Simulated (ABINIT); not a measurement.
# Quasiparticle gap of Ag3SI (Pm-3m) in ABINIT, part 3 of 3

Wanted: ground state, empty states, screening and self-energy for Ag3SI (Pm-3m).

ABINIT 10.8.3; PBEsol and many-body steps on it, plane waves. Known limits of the many-body steps: not at the basis limit; mesh may overstate the screening; screening head approximate; d shell near the gap, gap tends to lie low; coarse k mesh.

So far. Step 4 (Empty states on the mesh, 2×2×2 mesh, 202 bands): On this mesh the gap is 0.492 eV. Step 5 (Screening, 2×2×2 mesh, 184 bands, screening to 98 eV): Local fields lower ε∞ by 6 %. On a Γ-centred mesh this coarse the value itself is usually too large, while a short band sum pulls it down.

### Step 6. Self-energy, 2×2×2 mesh, 184 bands, screening to 98 eV

The self-energy is evaluated for the states that the input lists, and the levels follow from it, in one-shot runs by the linearised quasiparticle equation.

This step: G0W0 on PBEsol with spin-orbit coupling, plane waves, norm-conserving pseudopotentials.

Contents of run.abi:

```
acell 3*1.0 Angstrom
rprim 
  4.890000000000 0.000000000000 0.000000000000
  0.000000000000 4.890000000000 0.000000000000
  0.000000000000 0.000000000000 4.890000000000
ntypat 3
znucl 47 16 53
natom 5
typat 1 1 1 2 3
xred 
  0.500000000000 0.500000000000 0.000000000000
  0.000000000000 0.500000000000 0.500000000000
  0.500000000000 0.000000000000 0.500000000000
  0.500000000000 0.500000000000 0.500000000000
  0.000000000000 0.000000000000 0.000000000000
pp_dirpath "pseudos"
pseudos "Ag.upf, S.upf, I.upf"
ecut 37
nspinor 2
ngkpt 2 2 2
nshiftk 1
shiftk 0 0 0
kptopt 1
chksymbreak 0
istwfk *1
occopt 1
irdwfk 1
optdriver 4
nband 184
gwcalctyp 0
ecutsigx 37
symsigma 0
nkptgw 2
kptgw 
  0.5000000000 0.5000000000 0.0000000000
  0.0000000000 0.0000000000 0.0000000000
bdgw 
  67 74
  67 76
ecuteps 3.6
irdscr 1
ppmodel 1
indata_prefix "in"
outdata_prefix "out"
tmpdata_prefix "tmp"
```

On the command line:

```bash
$ OMP_NUM_THREADS=1 mpirun -n 4 abinit run.abi > log
```

Numbers of over 12 decimals in the logs are rounded to 6 here.

The program printed:

```text
.Version 10.8.3 of ABINIT. v10.8.2 released Aug 2026.

 Symmetries : space group Pm -3 m (#221); Bravais cP (primitive cubic)
[... echo of the input left out ...]
== DATASET  1 ==================================================================
-   mpi_nproc: 4, omp_nthreads: 1 (-1 if OMP is not activated)

--- !DatasetInfo
iteration_state: {dtset: 1, }
dimensions: {natom: 5, nkpt: 4, mband: 184, nsppol: 1, nspinor: 2, nspden: 1, mpw: 8480, }
cutoff_energies: {ecut:  37.0, pawecutdg:  -1.0, }
electrons: {nelect:   7.00000000E+01, charge:   0.00000000E+00, occopt:   1.00000000E+00, tsmear:   1.00000000E-02, }

 SIGMA: Calculation of the GW corrections

 Based on a program developped by R.W. Godby, V. Olevano, G. Onida, and L. Reining.
 Incorporated in ABINIT by V. Olevano, G.-M. Rignanese, and M. Torrent.
.Using double precision arithmetic ; gwpc =  8

[... cell and pseudopotentials left out ...]
--------------------------------------------------------------------------------

 ==== K-mesh for the wavefunctions ====
 Number of points in the irreducible wedge :     4
[... list of points left out ...]
 Together with 48 symmetry operations and time-reversal symmetry
 yields     8 points in the full Brillouin Zone.

 ==== Q-mesh for screening function ====
 Number of points in the irreducible wedge :     4
[... list of points left out ...]
 Together with 48 symmetry operations and time-reversal symmetry
 yields     8 points in the full Brillouin Zone.

 vcoul_init : cutoff-mode = AUXILIARY_FUNCTION
 q-points for optical limit:   1
     1)      0.000010    0.000020    0.000030
 setmesh: FFT mesh size selected  =    54x   54x   54
          total number of points  =       157464

 Number of electrons calculated from density =   70.0000; Expected =   70.0000
 average of density, n =  0.088710
 r_s =    1.3910
 omega_plasma =   28.7305 [eV]

 === KS Band Gaps ===
  >>>> For spin  1
   Minimum direct gap =   0.7133 [eV], located at k-point      :   0.5000  0.5000  0.0000
   Fundamental gap    =   0.4918 [eV], Top of valence bands at :   0.5000  0.5000  0.0000
                                       Bottom of conduction at :   0.0000  0.0000  0.0000
 SIGMA fundamental parameters:
 PLASMON POLE MODEL  1
 number of plane-waves for SigmaX                 8409
 number of plane-waves for SigmaC and W            251
 number of plane-waves for wavefunctions          8409
 number of bands                                   184
 number of independent spin polarizations            1
 number of spinorial components                      2
 number of k-points in IBZ                           4
 number of q-points in IBZ                           4
 number of symmetry operations                      48
 number of k-points in BZ                            8
 number of q-points in BZ                            8
 number of frequencies for dSigma/dE                 9
 frequency step for dSigma/dE [eV]                0.25
 number of omega for Sigma on real axis              0
 max omega for Sigma on real axis  [eV]           0.00
 zcut for avoiding poles [eV]                     0.10

 EPSILON^-1 parameters (SCR file):
 dimension of the eps^-1 matrix on file            251
 dimension of the eps^-1 matrix used               251
 number of plane-waves for wavefunctions          8409
 number of bands                                   184
 number of q-points in IBZ                           4
 number of frequencies                               2
 number of real frequencies                          1
 number of imag frequencies                          1

 matrix elements of self-energy operator (all in [eV])

 Perturbative Calculation

--- !SelfEnergy_ee
iteration_state: {dtset: 1, }
kpoint     : [   0.500,    0.500,    0.000, ]
spin       : 1
KS_gap     :    0.713
QP_gap     :    1.434
Delta_QP_KS:    0.721
data: !SigmaeeData |
     Band     E0 <VxcDFT>   SigX SigC(E0)      Z dSigC/dE  Sig(E)    E-E0       E
       67   5.688 -16.924 -19.934   3.218   0.790  -0.266 -16.760   0.164   5.853
       68   5.688 -16.924 -19.934   3.218   0.790  -0.266 -16.760   0.164   5.853
       69   5.942 -17.376 -20.314   3.169   0.790  -0.266 -17.193   0.183   6.125
       70   5.942 -17.376 -20.314   3.169   0.790  -0.266 -17.193   0.183   6.125
       71   6.655 -11.403  -6.801  -3.485   0.809  -0.236 -10.499   0.904   7.559
       72   6.655 -11.403  -6.801  -3.484   0.809  -0.236 -10.499   0.904   7.559
       73   7.602  -9.361  -5.323  -3.338   0.814  -0.228  -8.790   0.570   8.172
       74   7.602  -9.361  -5.323  -3.338   0.814  -0.228  -8.790   0.571   8.172

--- !SelfEnergy_ee
iteration_state: {dtset: 1, }
kpoint     : [   0.000,    0.000,    0.000, ]
spin       : 1
KS_gap     :    2.099
QP_gap     :    3.003
Delta_QP_KS:    0.903
data: !SigmaeeData |
     Band     E0 <VxcDFT>   SigX SigC(E0)      Z dSigC/dE  Sig(E)    E-E0       E
       67   4.334 -11.439 -14.126   2.671   0.788  -0.268 -11.452  -0.013   4.322
       68   4.334 -11.439 -14.143   2.683   0.788  -0.269 -11.456  -0.017   4.317
[...]
72   6.434 -15.099 -11.329  -2.664   0.798  -0.252 -14.216   0.883   7.317
       73   7.711 -12.975  -8.559  -3.268   0.807  -0.240 -12.049   0.927   8.637
       74   7.711 -12.975  -8.559  -3.268   0.807  -0.240 -12.048   0.927   8.638
       75   7.711 -12.975  -8.559  -3.267   0.807  -0.240 -12.048   0.927   8.637
       76   7.711 -12.975  -8.559  -3.267   0.807  -0.240 -12.048   0.928   8.638

== END DATASET(S) ==============================================================
================================================================================

 -outvars: echo values of variables after computation  --------
           etotal      0.0000000000E+00
            nband         184
             nkpt           4
          spgroup         221
 [... the other variables as echoed above ...]

 Calculation completed.
```

Run time: 72 s. Hardware: 4 MPI ranks of Arm Neoverse V1, shared host; peak memory 2.7 GiB; 4.8 min of CPU time.

Numbers from this step:

```yaml
g0w0_gap_on_the_points_computed: 1.192 eV
starting_gap_on_the_mesh: 0.4917 eV
k_of_the_valence_top: 0.5, 0.5, 0
k_of_the_conduction_bottom: 0, 0, 0
z_at_the_valence_top: 0.79
z_at_the_conduction_bottom: 0.798
least_direct_g0w0_gap_on_the_computed_points: 1.434 eV
```

The gap on the mesh goes from 0.49 eV to 1.19 eV, a correction of +0.70 eV.

Limits: finite bands, cutoff and mesh; screening head approximate; d shell near the gap, gap tends to lie low; coarse k mesh. v1 is the top filled band, c1 the lowest empty one. The levels before and after the correction (eV, zero at the valence-band top of each column):

|  | conduction bottom | valence top |
| --- | --- | --- |
| Kohn-Sham | 0.49 | 0.00 |
| G0W0 | 1.19 | 0.00 |

|  | level | energy (eV) |
| --- | --- | --- |
| Kohn-Sham | (0.5 0.5 0) v3 | -0.253 |
| Kohn-Sham | (0.5 0.5 0) v2-v1 | 0.000 |
| Kohn-Sham | (0.5 0.5 0) c1-c2 | 0.713 |
| Kohn-Sham | (0.5 0.5 0) c3 | 1.660 |
| Kohn-Sham | Γ v3 | -1.608 |
| Kohn-Sham | Γ v2 | -1.608 |
| Kohn-Sham | Γ v1 | -1.608 |
| Kohn-Sham | Γ c1-c2 | 0.492 |
| Kohn-Sham | Γ c3 | 1.769 |
| G0W0 | (0.5 0.5 0) v3 | -0.272 |
| G0W0 | (0.5 0.5 0) v2-v1 | 0.000 |
| G0W0 | (0.5 0.5 0) c1-c2 | 1.434 |
| G0W0 | (0.5 0.5 0) c3 | 2.047 |
| G0W0 | Γ v3 | -1.808 |
| G0W0 | Γ v2 | -1.792 |
| G0W0 | Γ v1 | -1.811 |
| G0W0 | Γ c1-c2 | 1.192 |
| G0W0 | Γ c3 | 2.512 |

### Step 7. Where the time went

Times are wall times on 4 MPI ranks of Arm Neoverse V1, shared host, good to a factor of about two.

| step | time | share | memory (GiB) |
| --- | --- | --- | --- |
| ground state | 7.9 min | 34 % | 0.68 |
| bands along the symmetry lines | 8.8 min | 38 % | 0.96 |
| empty states on the mesh | 4 min | 17 % | 0.63 |
| screening | 86 s | 6 % | 3.0 |
| self-energy | 72 s | 5 % | 2.7 |

### Step 8. Results

```
PBEsol gap           : 0.49 eV, indirect
G0W0 gap on the mesh : 1.19 eV
GW settings          : 2×2×2 mesh, 184 bands, screening to 98 eV, Godby-Needs plasmon pole
known limits         : not at the basis limit; mesh may overstate the screening; screening head approximate; d shell near the gap, gap tends to lie low; coarse k mesh
```

G0W0 moves the gap on the mesh from 0.49 eV to 1.19 eV (+0.70 eV), with Z of 0.79 and 0.80 at the edges. Local fields lower the RPA ε∞ on this mesh from 27.93 to 26.20; a Γ-centred mesh this coarse tends to raise both, most where the direct gap is narrow, while a short band sum lowers them. Only 2 of the mesh's irreducible points were corrected, so a valley elsewhere could overtake. Bands and cutoff are finite, so the gap is not at the basis limit. The miss can reach some tenths of an eV and take either sign; the mesh is an error of its own. In the G0W0 run levels were corrected at 2 k points alone, so a gap called «on the mesh» is the least over those, and an edge elsewhere would be missed. The 2×2×2 mesh is coarse for this cell, which bears on the long-range parts of exchange and screening. The RPA ε∞ on this mesh reaches over 25; with a narrow direct gap a coarse mesh can overstate it, and the correction is then too small. The long-wavelength limit of the screening leaves out the non-local commutator, which shifts ε∞. A d shell, filled or nearly so, lies near the gap. One-shot GW converges very slowly in bands there, not always from below, and on a semilocal start the gap tends to come out low; starts rich in exact exchange can overshoot instead.

[Paths, hosts, dates, memory and timing lines, banners, echoed tables and standing remarks are left out of the program output.]

[Logs are printed without paths, hosts, clocks, repeated set-up lines and the standing remarks that a program may print on its own settings, such as how far it seeks lower states.]

[Runs of the session that timed out or met a known fault of the program may be left out.]

[Hosts, paths, dates, database ids (printed as entryN), source tags and the programs' standing remarks are cut or masked in the printed files.]

[G0W0 gaps are taken among the corrected bands and points alone; a level outside them can change the order at an edge.]

[Where the unnamed code stands beside ABINIT at settings called matched, ABINIT's density can come from a denser mesh and the files from another edition; pairs whose starting gaps differed by over 0.03 eV were left out, so agreement reads better than it is.]
